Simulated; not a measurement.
## MnB: which magnetic order is lowest

Does MnB prefer parallel or opposed moments?

Calculated with an electronic-structure code; PBE; plane-wave spin-polarised DFT, collinear, PAW, self-consistent single point; PAW set soft_1.

Report form: the programs' logs are mostly left out.

### 1. The starting structure

It takes space group Pnma (No. 62, orthorhombic). The conventional cell has a = 5.563 Å, b = 2.977 Å, c = 4.147 Å, α = 90.00°, β = 90.00°, γ = 90.00°. Nearest to Mn lie 7 B at 2.19 to 2.25 Å. B has 2 B at 1.80 Å and 7 Mn at 2.19 to 2.25 Å nearest. Farther neighbours are not listed.

### 2. Order 1, typed as ferro ++++

A self-consistent run from these starting moments shows which magnetic state they lead to.

All moments start parallel, the simplest order.

File input.yaml:

```yaml
crystal:
  lattice:
    - [5.563182, 0.0, 0.0]
    - [0.0, 2.97685, 0.0]
    - [0.0, 0.0, 4.147243]
  atoms:
    - { symbol: Mn, position: [0.17588, 0.25, 0.12083], spin: 3.5 }
    - { symbol: Mn, position: [0.32412, 0.75, 0.62083], spin: 3.5 }
    - { symbol: Mn, position: [0.67588, 0.25, 0.37917], spin: 3.5 }
    - { symbol: Mn, position: [0.82412, 0.75, 0.87917], spin: 3.5 }
    - { symbol: B, position: [0.0341, 0.25, 0.6128] }
    - { symbol: B, position: [0.4659, 0.75, 0.1128] }
    - { symbol: B, position: [0.5341, 0.25, 0.8872] }
    - { symbol: B, position: [0.9659, 0.75, 0.3872] }
magnetization:
  spin_polarized: true
kpoints:
  mp_grid: { grid: [6, 10, 8] }
hamiltonian:
  xc: pbe
  pseudopotentials: { kind: paw, paw: { folder: soft_1 } }
scf:
  occupations: { method: fermi_dirac, width: 0.05 }
  lower_state_search: "off"
checkpoint:
  write: ground.run
  compress: false
  write_wavefunctions: false
  write_every: 100000
```

Started as:

```
$ dft run input.yaml --threads 8 --pin off --max-ram 15360MiB --backend cpu --events-out ev --progress --plain --runs-dir out
```

Run time: 5.9 s. Hardware: 8 threads of Arm Neoverse V2, shared host; peak memory 0.84 GiB.

Site moment by atom:

```
atom  site moment (μB)
 Mn1              1.88
 Mn2              1.88
 Mn3              1.88
 Mn4              1.88
  B5             -0.07
  B6             -0.07
  B7             -0.07
  B8             -0.07
```

The run ends ferromagnetic, with moments up to 1.88 μB.

### 3. Run 2 (antiferro +−−+)

Opposed moments come next; the k mesh has the same density, so that energies compare.

Edit input.yaml of step 2 so:

```diff
@@ -7,4 +7,4 @@
     - { symbol: Mn, position: [0.17588, 0.25, 0.12083], spin: 3.5 }
-    - { symbol: Mn, position: [0.32412, 0.75, 0.62083], spin: 3.5 }
-    - { symbol: Mn, position: [0.67588, 0.25, 0.37917], spin: 3.5 }
+    - { symbol: Mn, position: [0.32412, 0.75, 0.62083], spin: -3.5 }
+    - { symbol: Mn, position: [0.67588, 0.25, 0.37917], spin: -3.5 }
     - { symbol: Mn, position: [0.82412, 0.75, 0.87917], spin: 3.5 }
```

Wall time 12 s (8 threads); peak memory 1 GiB; 93 s of CPU time.

Site moment by atom:

```
atom  site moment (μB)
 Mn1              1.32
 Mn2             -1.32
 Mn3             -1.32
 Mn4              1.32
  B5             -0.01
  B6              0.01
  B7              0.01
  B8             -0.01
```

The run ends antiferromagnetic, with moments up to 1.32 μB, 86.4 meV an atom above the first run in free energy.

### 4. Start 3: antiferro +−+−

Edit input.yaml of step 3 so:

```diff
@@ -8,4 +8,4 @@
     - { symbol: Mn, position: [0.32412, 0.75, 0.62083], spin: -3.5 }
-    - { symbol: Mn, position: [0.67588, 0.25, 0.37917], spin: -3.5 }
-    - { symbol: Mn, position: [0.82412, 0.75, 0.87917], spin: 3.5 }
+    - { symbol: Mn, position: [0.67588, 0.25, 0.37917], spin: 3.5 }
+    - { symbol: Mn, position: [0.82412, 0.75, 0.87917], spin: -3.5 }
     - { symbol: B, position: [0.0341, 0.25, 0.6128] }
```

It took 11 s on 8 threads; peak memory 0.85 GiB.

Site moment by atom:

```
atom  site moment (μB)
 Mn1              1.53
 Mn2             -1.53
 Mn3              1.53
 Mn4             -1.53
  B5              0.01
  B6             -0.01
  B7              0.01
  B8             -0.01
```

The run ends antiferromagnetic, with moments up to 1.53 μB, 89.3 meV an atom above the first run in free energy.

### 5. Run 4 (antiferro ++−−)

Edit input.yaml of step 4 so:

```diff
@@ -7,4 +7,4 @@
     - { symbol: Mn, position: [0.17588, 0.25, 0.12083], spin: 3.5 }
-    - { symbol: Mn, position: [0.32412, 0.75, 0.62083], spin: -3.5 }
-    - { symbol: Mn, position: [0.67588, 0.25, 0.37917], spin: 3.5 }
+    - { symbol: Mn, position: [0.32412, 0.75, 0.62083], spin: 3.5 }
+    - { symbol: Mn, position: [0.67588, 0.25, 0.37917], spin: -3.5 }
     - { symbol: Mn, position: [0.82412, 0.75, 0.87917], spin: -3.5 }
```

Wall time 13 s (8 threads); peak memory 0.85 GiB; 97 s of CPU time.

The run ends antiferromagnetic, with moments up to 1.47 μB, 81.8 meV an atom above the first run in free energy.

### 6. Run 5 (ferri +++−)

Edit input.yaml of step 5 so:

```diff
@@ -8,3 +8,3 @@
     - { symbol: Mn, position: [0.32412, 0.75, 0.62083], spin: 3.5 }
-    - { symbol: Mn, position: [0.67588, 0.25, 0.37917], spin: -3.5 }
+    - { symbol: Mn, position: [0.67588, 0.25, 0.37917], spin: 3.5 }
     - { symbol: Mn, position: [0.82412, 0.75, 0.87917], spin: -3.5 }
```

Elapsed: 2.5 min, on 8 threads; peak memory 3.3 GiB.

The run ends ferromagnetic, with moments up to 1.88 μB; some typed moments turned over.

### 7. Ranking

Lowest of the starts tried; no proof of the ground state; «order kept» is no where a typed moment turned over or fell under 0.15 μB. Ranking, by row:

```
   typed order        final state  order kept  energy over the lowest (meV an atom)  energy (meV a magnetic atom)  largest moment (μB)  net moment (μB a cell)  atoms
    ferri +++-      ferromagnetic          no                                     0                             0                1.884                   7.615      8
    ferro ++++      ferromagnetic         yes                                     0                             0                1.884                   7.615      8
antiferro ++--  antiferromagnetic         yes                                 81.77                         163.5                1.474                   0.001      8
antiferro +--+  antiferromagnetic         yes                                 86.35                         172.7                1.321                       0      8
antiferro +-+-  antiferromagnetic         yes                                 89.32                         178.6                1.534                       0      8
```

### 8. Results

```json
{
  "lowest state found": "ferromagnetic (typed ferri +++−)",
  "largest site moment in that state": "1.88 μB",
  "net moment a cell in that state": "7.62 μB",
  "next state": "antiferromagnetic, 164 meV a magnetic atom higher"
}
```

What this shows: Of the runs that finished, the ferromagnetic state from the start «ferri +++−» lies lowest, with moments up to 1.88 μB, 164 meV a magnetic atom below the next, an antiferromagnetic state. 1 of 5 starts lost or turned typed moments, so their energies belong to the state reached, not the one typed.

**Limits.** Only free energies at a smearing of 0.05 eV are compared; with states at the Fermi level the differences shift at zero width. Only 4 distinct collinear end states were compared; further patterns, canted and longer-period orders are not in the ranking. The cell is a database entry; whether it is the phase that this substance takes at low temperature was not checked, so the results belong to this structure alone. The program's own search for lower states was off in the run that this rests on.

[Logs and program files are shortened in this print: banners, set-up blocks, solver, clock and traceback lines can be left out without a mark of their own.]

[Logs are printed without paths, hosts, clocks, repeated set-up lines and the standing remarks that a program may print on its own settings, such as how far it seeks lower states.]

[Hosts, paths, dates, database ids (printed as entryN), source tags and the programs' standing remarks are cut or masked in the printed files.]

[Where a cell is said to come from a database of computed structures, the database is the Materials Project.]
